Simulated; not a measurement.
# SnPbS2 (model structure) sheet: optical absorption, part 2 of 2

Wanted: the polarisability per area and the absorbance of a SnPbS2 (model structure) sheet. The cell was made here by substitution or stacking, whether or not such a phase is known.

DFT, PBE, plane-wave PAW, default files, scalar-relativistic, independent-particle optical response without local fields.

So far: Set-up; Relaxation.

## Step 3: Ground state and bands

The self-consistent density comes first; it also tells whether there is a gap, which decides the occupations and the need for a Drude term.

This step: DFT, PBE, plane-wave PAW, default files, scalar-relativistic, ground state.

Input file input.yaml:

```yaml
crystal:
  lattice:
    - [4.2815169519, 0.0, 0.0]
    - [0.0, 4.1709550374, 0.0]
    - [0.0, 0.0, 29.726413722]
  atoms:
    - { symbol: Pb, position: [0.0349715254, 0.0, 0.3664538512] }
    - { symbol: Sn, position: [0.5097715866, 0.5, 0.2713164415] }
    - { symbol: S, position: [0.0850927567, 0.0, 0.2769058243] }
    - { symbol: S, position: [0.5683641312, 0.5, 0.3586318693] }
  periodic: [true, true, false]
kpoints:
  mp_grid: { grid: [6, 7, 1] }
  band_path:
    path:
      - [0.0, 0.0, 0.0]
      - [-0.5, 0.0, 0.0]
      - [-0.5, -0.5, 0.0]
      - [0.0, -0.5, 0.0]
      - [0.0, 0.0, 0.0]
      - [-0.5, -0.5, 0.0]
    npoints: 12
scf:
  occupations: { method: fermi_dirac, width: 0.05 }
  n_extra_bands: 8
hamiltonian:
  xc: pbe
  pseudopotentials: { kind: paw }
output:
  forces: true
  stress: true
  populations: true
  write_bands: true
```

Launch:

```console
$ dft run input.yaml --threads 4 --pin off --max-ram 8192MiB --backend cpu --events-out ev --progress --plain --runs-dir out
```

Numbers of over 12 decimals in the logs are rounded to 6 here.

The log of the run:

```text
[...]
Crystal: 4 atoms, lattice volume = 530.855 Å³
Basis set: ecut = 420 eV, 10285 PW (Γ), exchange–correlation on 60×60×400 points (8 copies of the dense FFT grid, shifted against one another)
Bands: 28, of which v1, the nominal top of the filled ones, is band 20 counted from 1 (19 counted from 0)
Symmetry: 2 space group operations
[...]
k-points: 16 of 42 (time reversal used)
[...]
SCF iter   1: F=—  HF=-19736.534821 eV  |F-HF|=—  |Δ(HF+E_count)|=         —  Δρ=1.00e-3  dr2=3.84e-2  ethr=1.77e-3  ⟨swp⟩=14.7  Hψ=3674  notcnv=0  defer=2
[...]
SCF iter   8: F=-19736.530544 eV  HF=-19736.530544 eV  |F-HF|=1.65e-8  |Δ(HF+E_count)|=   3.22e-9  Δρ=1.51e-6  dr2=1.46e-8  ethr=2.50e-10  ⟨swp⟩=18.1  Hψ=2994  notcnv=0
SCF 1 converged in 8 iterations: F = -19736.530544 eV  dr2 = 1.46e-8
[...]
NSCF: frozen V_eff on 61 k-points
SCF converged after 8 iterations
Free energy (F): -19736.530544 eV
[...]
Internal energy: -19736.530544 eV  (E = F + TS)
E sigma→0 (E₀):  -19736.530544 eV
Entropy (-TS):   -0.000000 eV (-0.000 meV/atom)
Fermi energy:    -3.733511 eV
[...]
--- Forces (eV/Å), atoms counted from 1 ---
  atom   1  Pb    -0.00766007     0.00000000    -0.00601877
  atom   2  Sn     0.00217543     0.00000000    -0.00847344
  atom   3  S      0.00019305     0.00000000     0.00295175
  atom   4  S      0.00529038     0.00000000     0.01157267
  max |Σ_I F_I| component: 3.22e-5 eV/Å
--- 2D stress c σ (N/m, compression-positive) ---
       -0.028294       0.000000       0.000000
        0.000000      -0.003632       0.000000
        0.000000       0.000000       0.000000
  P = ½ c Tr σ = -0.0160 N/m
--- Band table (eV; the first three rows and the last of 16) ---
  k-point 0: bands = [... 16 lower, -7.2844, -6.1203, -6.0867, -4.8042, -2.7176, -0.7250, -0.6626, 0.0047, ... 4 higher]
  k-point 1: bands = [... 16 lower, -7.0559, -6.0337, -5.7586, -4.8711, -2.5934, -0.8987, -0.6328, -0.4623, ... 4 higher]
  k-point 2: bands = [... 16 lower, -6.5981, -5.8581, -5.3320, -4.8655, -2.2752, -2.1934, -1.2963, -1.0354, ... 4 higher]
  k-point 15: bands = [... 16 lower, -7.4332, -7.2826, -6.1239, -5.9226, -0.8410, -0.7214, 0.1524, 0.2281, ... 4 higher]
  the weakly bound empty levels are not read free of the cell's end (no_gap_told)
--- Löwdin populations: 4 sites ---
  site symbol       q [e]
     0     Pb     13.4659
     1     Sn     13.5123
     2      S      6.4185
     3      S      6.4646
  spilling = 0.003467 (of n_electrons = 40.000000)
```

Run time: 15 s. Hardware: 4 threads of Intel Xeon 6975P-C (Granite Rapids), shared host; peak memory 1.1 GiB; 40 s of CPU time.

Reading the cycles: dr2 is the Hartree energy of the density residual (eV), the measure of convergence; HF is the Harris–Foulkes estimate of the energy, which meets the free energy F at convergence.

Read-outs, printed or worked out from the files:

| Item | Value |
| --- | --- |
| free energy | -19736.5305 eV |
| Fermi energy | -3.734 eV |
| gap by band count | 1.509 eV |
| electrons | 40 |
| symmetry operations | 2 |
| gap on the path | 1.438 eV |
| least direct gap on the path | 1.502 eV |

There is a gap, 1.44 eV on the path, so no carriers' term is needed. The cell is left with forces up to 0.01 eV/Å after its relaxation.

The electronic bands at the labelled points (eV, zero at the Fermi level; v1 is the highest filled band, c1 the lowest empty one):

| point | v4 | v3 | v2 | v1 | c1 | c2 | c3 | c4 |
| --- | --- | --- | --- | --- | --- | --- | --- | --- |
| Γ | -3.55 | -2.39 | -2.35 | -1.07 | 1.02 | 3.01 | 3.07 | 3.74 |
| halfway | -2.93 | -2.17 | -1.58 | -1.18 | 1.41 | 1.77 | 2.76 | 2.86 |
| X | -2.45 | -2.13 | -1.35 | -0.75 | 1.06 | 1.12 | 2.07 | 2.30 |
| halfway | -2.90 | -2.78 | -2.33 | -1.74 | 2.02 | 2.27 | 3.12 | 3.28 |
| S | -3.76 | -3.72 | -2.38 | -2.20 | 3.02 | 3.09 | 3.89 | 3.98 |
| halfway | -2.92 | -2.83 | -2.32 | -1.87 | 2.08 | 2.10 | 3.17 | 3.17 |
| Y | -2.35 | -2.27 | -1.40 | -0.91 | 0.90 | 1.17 | 1.96 | 2.17 |
| halfway | -2.99 | -2.16 | -1.64 | -1.20 | 1.41 | 1.79 | 2.65 | 2.95 |
| Γ | -3.55 | -2.39 | -2.35 | -1.07 | 1.02 | 3.01 | 3.07 | 3.74 |
| halfway | -3.11 | -2.16 | -1.92 | -1.01 | 1.29 | 2.12 | 2.22 | 3.39 |
| S | -3.76 | -3.72 | -2.38 | -2.20 | 3.02 | 3.09 | 3.89 | 3.98 |

## Step 4: Spectrum

With the density converged, the vertical transitions are summed over the zone.

This step: DFT, PBE, plane-wave PAW, default files, scalar-relativistic, independent-particle optical response without local fields.

input.yaml, the sections that differ from step 3:

```yaml
kpoints:
  mp_grid: { grid: [6, 7, 1] }
scf:
  occupations: { method: fixed }
output:
  optics:
    e_range: [0, 15]
    de: 0.05
    sigma: 0.15
    nscf_kmesh: { grid: [12, 12, 1] }
    bands: { spectra_wanted_up_to: 15 }
# crystal, hamiltonian: as in step 3
```

The log of the run:

```text
[...]
Crystal: 4 atoms, lattice volume = 530.855 Å³
Basis set: ecut = 420 eV, 10285 PW (Γ)
Bands: 24, of which v1, the nominal top of the filled ones, is band 20 counted from 1 (19 counted from 0)
Symmetry: 2 space group operations
[...]
k-points: 16 of 42 (time reversal used)
[...]
SCF iter   1: F=—  HF=-19736.535358 eV  |F-HF|=—  |Δ(HF+E_count)|=         —  Δρ=9.97e-4  dr2=3.70e-2  ethr=1.77e-3  ⟨swp⟩=7.8  Hψ=2131  notcnv=0  defer=31
[...]
SCF iter  13: F=-19736.530621 eV  HF=-19736.530621 eV  |F-HF|=1.46e-11  |Δ(HF+E_count)|=  2.55e-11  Δρ=8.25e-9  dr2=9.07e-13  ethr=1.00e-12  ⟨swp⟩=1.2  Hψ=850  notcnv=0
SCF 1 converged in 13 iterations: F = -19736.530621 eV  dr2 = 9.07e-13
[...]
output.optics: what the bands over the 121 summed would add to eps1, eps2 and the energy-loss function is held between a lower and an upper bound (6 Lanczos steps). eps1, eps2 and their loss function (loss_summed_bands) are given on every row as the summed bands alone make them. Along an axis, on a row where the two bounds hold the loss function to about 1 % of the greater of itself and 0.5 % of |1/eps|, its cell (loss_completed) is given, with the completed eps1 and eps2 that it is formed of (a cell that is left empty reads nan in the table and null in the record). The two bounds hold it so along every axis on all 301 rows up to 15.000 eV. [rest of the remark cut]
SCF converged after 13 iterations
Free energy (F): -19736.530621 eV
[...]
Internal energy: -19736.530621 eV  (E = F + TS)
E sigma→0 (E₀):  -19736.530621 eV
Fermi energy:    -4.482430 eV
[...]
--- Band table (eV; the first three rows and the last of 16) ---
  k-point 0: bands = [... 16 lower, -7.2843, -6.1203, -6.0867, -4.8042, -2.7172, -0.7250 (-0.7271°), -0.6629, -0.0182]
  k-point 1: bands = [... 16 lower, -7.0559, -6.0336, -5.7586, -4.8711, -2.5930, -0.8986 (-0.8986°), -0.6327, -0.4629]
  k-point 2: bands = [... 16 lower, -6.5981, -5.8581, -5.3320, -4.8654, -2.2751, -2.1931, -1.2963, -1.0354]
  k-point 15: bands = [... 16 lower, -7.4332, -7.2825, -6.1239, -5.9226, -0.8409, -0.7213, 0.1525, 0.2282]
  ° read free of the cell's end (the report's vacuum.weakly_bound_levels)
```

The job ended after 2.6 min (4 threads; peak memory 2.8 GiB; 8.5 min of CPU time).

Numbers from this step:

```
static polarisability along x                         : 6.446 Å
onset (0.5 % absorbance, or the direct gap if higher) : 1.502 eV
strongest absorbance peak                             : 3.186 eV
peak absorbance                                       : 22.51 %
least direct gap on the mesh                          : 1.502 eV
bands summed                                          : 121
spectra valid up to                                   : 21.69 eV
program's estimate of the k-sum error in Im epsilon   : 0.13 %
electrons in the f-sum                                : 25.38
```

The absorbance of the free sheet has structure finer than the step of the table below, so its rows give means over 0.5 eV, whole bins alone (the curve runs from 0 to 15 eV). Peaks (eV: height): E ∥ x 3.20: 22.5, 6.95: 8.61, 8.50: 9.00; E ∥ y 2.35: 15.7, 3.15: 21.1, 6.65: 9.22, 8.65: 8.49.

The absorbance of the free sheet by photon energy; means over each step:

| photon energy (eV) | E ∥ x (%) | E ∥ y (%) |
| --- | --- | --- |
| 0.5 | 0 | 0 |
| 1.0 | 0.00226 | 1.9e-4 |
| 1.5 | 1.98 | 1.28 |
| 2.0 | 5.67 | 6.63 |
| 2.5 | 12.6 | 13.9 |
| 3.0 | 19.0 | 18.7 |
| 3.5 | 18.6 | 18.4 |
| 4.0 | 12.1 | 12.6 |
| 4.5 | 10.7 | 10.6 |
| 5.0 | 8.18 | 8.18 |
| 5.5 | 6.69 | 7.09 |
| 6.0 | 5.44 | 6.06 |
| 6.5 | 7.40 | 8.46 |
| 7.0 | 7.55 | 7.79 |
| 7.5 | 6.24 | 5.98 |
| 8.0 | 6.61 | 6.35 |
| 8.5 | 8.69 | 7.93 |
| 9.0 | 7.46 | 7.22 |
| 9.5 | 6.52 | 6.85 |
| 10.0 | 6.09 | 5.54 |
| 10.5 | 5.34 | 4.68 |
| 11.0 | 5.50 | 5.10 |
| 11.5 | 4.78 | 4.22 |
| 12.0 | 4.30 | 4.23 |
| 12.5 | 3.41 | 3.54 |
| 13.0 | 2.53 | 2.51 |
| 13.5 | 2.63 | 2.43 |
| 14.0 | 2.22 | 2.15 |
| 14.5 | 1.94 | 1.93 |

The Im polarisability per area has structure finer than the step of the table below, so its rows give means over 0.5 eV, whole bins alone (the curve runs from 0 to 15 eV). Peaks (eV: height): E ∥ x 2.35: 10.7, 3.15: 14.7; E ∥ y 2.35: 12.6, 3.15: 13.6.

The Im polarisability per area by photon energy; means over each step:

| photon energy (eV) | E ∥ x (Å) | E ∥ y (Å) |
| --- | --- | --- |
| 0.5 | 0 | 0 |
| 1.0 | 0.00289 | 2.5e-4 |
| 1.5 | 2.00 | 1.27 |
| 2.0 | 4.71 | 5.56 |
| 2.5 | 9.19 | 10.4 |
| 3.0 | 12.5 | 12.2 |
| 3.5 | 10.5 | 10.3 |
| 4.0 | 5.49 | 5.72 |
| 4.5 | 4.22 | 4.17 |
| 5.0 | 2.81 | 2.81 |
| 5.5 | 2.06 | 2.19 |
| 6.0 | 1.51 | 1.69 |
| 6.5 | 1.93 | 2.24 |
| 7.0 | 1.85 | 1.91 |
| 7.5 | 1.39 | 1.33 |
| 8.0 | 1.39 | 1.33 |
| 8.5 | 1.76 | 1.59 |
| 9.0 | 1.41 | 1.36 |
| 9.5 | 1.16 | 1.22 |
| 10.0 | 1.02 | 0.926 |
| 10.5 | 0.845 | 0.735 |
| 11.0 | 0.833 | 0.769 |
| 11.5 | 0.687 | 0.603 |
| 12.0 | 0.589 | 0.579 |
| 12.5 | 0.445 | 0.463 |
| 13.0 | 0.314 | 0.312 |
| 13.5 | 0.315 | 0.291 |
| 14.0 | 0.255 | 0.246 |
| 14.5 | 0.215 | 0.213 |

Table of Re polarisability per area by photon energy:

| photon energy (eV) | E ∥ x (Å) | E ∥ y (Å) |
| --- | --- | --- |
| 0.0 | 6.45 | 6.56 |
| 0.5 | 6.66 | 6.77 |
| 1.0 | 7.52 | 7.58 |
| 1.5 | 10.6 | 10.6 |
| 2.0 | 9.70 | 11.7 |
| 2.5 | 5.93 | 4.97 |
| 3.0 | 6.10 | 4.70 |
| 3.5 | -3.00 | -2.33 |
| 4.0 | -3.36 | -3.37 |
| 4.5 | -2.88 | -3.08 |
| 5.0 | -2.35 | -2.25 |
| 5.5 | -2.00 | -1.99 |
| 6.0 | -1.17 | -1.13 |
| 6.5 | -0.688 | -0.780 |
| 7.0 | -1.34 | -1.40 |
| 7.5 | -0.570 | -0.833 |
| 8.0 | -0.547 | -0.806 |
| 8.5 | -0.847 | -0.744 |
| 9.0 | -1.11 | -1.24 |
| 9.5 | -0.946 | -0.894 |
| 10.0 | -1.13 | -1.20 |
| 10.5 | -0.861 | -0.909 |
| 11.0 | -0.930 | -0.902 |
| 11.5 | -0.955 | -0.929 |
| 12.0 | -0.896 | -0.831 |
| 12.5 | -0.888 | -0.869 |
| 13.0 | -0.762 | -0.787 |
| 13.5 | -0.705 | -0.688 |
| 14.0 | -0.613 | -0.600 |
| 14.5 | -0.569 | -0.543 |
| 15.0 | -0.503 | -0.501 |

## Step 5: Static response with local fields

A static field by perturbation theory: the induced potential is included, and the Born charges come with it.

This step: DFT, PBE, plane-wave PAW, default files, scalar-relativistic, static field response by perturbation theory with local fields.

input.yaml, as its differences from that of step 4:

```diff
@@ -18,8 +18,2 @@
   pseudopotentials: { kind: paw }
-output:
-  optics:
-    e_range: [0, 15]
-    de: 0.05
-    sigma: 0.15
-    nscf_kmesh: { grid: [12, 12, 1] }
-    bands: { spectra_wanted_up_to: 15 }
+dielectric: {}
```

The log of the run:

```text
[...]
Crystal: 4 atoms, lattice volume = 530.855 Å³
Basis set: ecut = 420 eV, 10285 PW (Γ), exchange–correlation on 60×60×400 points (8 copies of the dense FFT grid, shifted against one another)
Bands: 24, of which v1, the nominal top of the filled ones, is band 20 counted from 1 (19 counted from 0)
Symmetry: 2 space group operations
k-points: 22 of 42 (irreducible under 1 space group operation, time reversal used)
[...]
SCF iter   1: F=—  HF=-19736.535373 eV  |F-HF|=—  |Δ(HF+E_count)|=         —  Δρ=1.00e-3  dr2=3.75e-2  ethr=1.77e-3  ⟨swp⟩=7.7  Hψ=2932  notcnv=0  defer=44
[...]
SCF iter  11: F=-19736.530544 eV  HF=-19736.530544 eV  |F-HF|=1.46e-11  |Δ(HF+E_count)|=  5.09e-10  Δρ=3.00e-8  dr2=5.10e-12  ethr=1.00e-12  ⟨swp⟩=12.8  Hψ=2467  notcnv=0
SCF 1 converged in 11 iterations: F = -19736.530544 eV  dr2 = 5.10e-12
[...]
DFPT response loops at Γ: preconditioner auto → none (the input reference at scf.mixing.eps_inf says where Resta's filter doesn't serve); β = 0.50; Broyden in place of MSR1
── the response to a field inside a basis, on 10×10×1 k-points: an SCF that follows is theirs, and a resumed run solves both again ──
Bands: 21, of which v1, the nominal top of the filled ones, is band 20 counted from 1 (19 counted from 0)
k-points: 25 of 100 (time reversal used)
[...]
Eigensolver: Dense (25 Hₖ)
SCF iter   1: F=—  HF=-19736.520219 eV  |F-HF|=—  |Δ(HF+E_count)|=         —  Δρ=6.63e-5  dr2=1.89e-5  ethr=1.00e-1
[...]
SCF iter   5: F=-19736.520223 eV  HF=-19736.520223 eV  |F-HF|=1.14e-9  |Δ(HF+E_count)|=   2.78e-7  Δρ=3.69e-6  dr2=6.57e-8  ethr=2.21e-9
SCF 1 converged in 5 iterations: F = -19736.520223 eV  dr2 = 6.57e-8
[...]
SCF converged after 11 iterations
Free energy (F): -19736.530544 eV
[...]
Internal energy: -19736.530544 eV  (E = F + TS)
E sigma→0 (E₀):  -19736.530544 eV
Fermi energy:    -4.482518 eV
[...]
--- Band table (eV; the first three rows and the last of 22) ---
  k-point 0: bands = [... 16 lower, -7.2844, -6.1204, -6.0867, -4.8043, -2.7176, -0.7250 (-0.7269°), -0.6627, 0.0050]
  k-point 1: bands = [... 16 lower, -7.0560, -6.0337, -5.7586, -4.8712, -2.5934, -0.8988 (-0.8987°), -0.6328, -0.4624]
  k-point 2: bands = [... 16 lower, -6.5982, -5.8582, -5.3321, -4.8655, -2.2752, -2.1934, -1.2964, -1.0355]
  k-point 21: bands = [... 16 lower, -7.4333, -7.2826, -6.1239, -5.9227, -0.8411, -0.7214, 0.1524, 0.2281]
  ° read free of the cell's end (the report's vacuum.weakly_bound_levels)
--- Dielectric response (ions clamped): 3 representative field directions + reference, inside a basis on a mesh of 100 k-points (Σ response iterations 21) ---
  ε∞ (high-frequency dielectric tensor):
        3.558651     0.000000    -0.002165
        0.000000     3.640423     0.000000
       -0.002165     0.000000     1.179169
  α∞ (the layer's polarisability for a field applied outside it; Å, Gaussian; ε∞ is over the cell's 29.726 Å):
        6.052624     0.000000    -0.005122
        0.000000     6.246060     0.000000
       -0.005122     0.000000     0.423835
  Born effective charges Z* (e; rows j = field, columns β = displacement):
    site 0:
         4.24291    0.00000   -0.33812
         0.00000    4.13311    0.00000
         0.00416    0.00000    0.30750
    site 1:
         3.55607    0.00000    0.30369
         0.00000    4.32758    0.00000
        -0.02027    0.00000    0.28138
    site 2:
        -3.65919    0.00000    0.49108
         0.00000   -4.37632    0.00000
         0.04692    0.00000   -0.27122
    site 3:
        -4.13979    0.00000   -0.45665
         0.00000   -4.08436    0.00000
        -0.03081    0.00000   -0.31767
  Z* charge neutrality: 1.009e-2 e pre-enforcement
  solved inside a basis spanned on kpoints, on 10×10×1 k-points, its susceptibility summed on 12×12×2: ε∞ is read to err by 1.5e-2, Z* by 3.8e-2 e (field_mesh: kpoints solves on kpoints); Z* is corrected for what the basis lacks
```

Run time: 56 s. Hardware: 4 threads; peak memory 2.1 GiB; 3.4 min of CPU time.

This step gave:

```
static polarisability along x : 6.053 Å
```

Polarisability per area with local fields (Å):

```
 6.05  0.00 -0.01
 0.00  6.25  0.00
-0.01  0.00  0.42
```

Diagonal elements. Born, by row:

| atom | Z*xx (e) | Z*yy (e) | Z*zz (e) |
| --- | --- | --- | --- |
| Pb1 | 4.243 | 4.133 | 0.308 |
| Sn2 | 3.556 | 4.328 | 0.281 |
| S3 | -3.659 | -4.376 | -0.271 |
| S4 | -4.14 | -4.084 | -0.318 |

The principal values of the polarisability per area with local fields are 0.42, 6.05 and 6.25 Å.

## Step 6: What came out

```yaml
gap_on_the_path: 1.44 eV
least_direct_gap_on_the_path: 1.50 eV
static_polarisability_along_x: 6.45 Å
onset_0p5_absorbance_or_the_direct_gap_if_higher: 1.50 eV
strongest_absorbance_peak: 3.19 eV
peak_absorbance: 22.5 %
static_polarisability_along_x_static_response_with_local_fields: 6.05 Å
```

**Reading.** At this level (PBE, independent particles) the SnPbS2 sheet has a static in-plane polarisability of 6.45 Å (6.05 Å with local fields) and absorbs 11.0 % of green light at normal incidence (E ∥ x). The gap is indirect (1.44 eV), so absorption without phonons can begin only at the direct gap of 1.50 eV. Lines 0.15 eV wide carry a tail of absorption under the direct gap, past the threshold already at 1.39 eV. In the base run the highest peak of the absorbance is 22.5 % of normally incident light, at 3.19 eV (E ∥ x, up to 15 eV). With local fields and the functional's kernel the static response is 6.05 against 6.45 for independent particles (-6 %). In the base spectrum excitons and phonon-assisted transitions are missing, and so are local fields; PBE gaps are as a rule too small, which pulls the onset down and the polarisability up, while the missing spin-orbit coupling works the other way with such heavy atoms. In the base run ε includes the program's bounded estimate of what the bands above those summed add. Spin-orbit coupling is left out although heavy atoms are present. In the base run the cell is 29.7 Å high, and the in-plane polarisability is (ε − 1) times that height over 4π; a run in another cell uses its own height.

[Logs are printed without paths, hosts, clocks, repeated set-up lines and the standing remarks that a program may print on its own settings, such as how far it seeks lower states.]

[Hosts, paths, dates, database ids (printed as entryN), source tags and the programs' standing remarks are cut or masked in the printed files.]
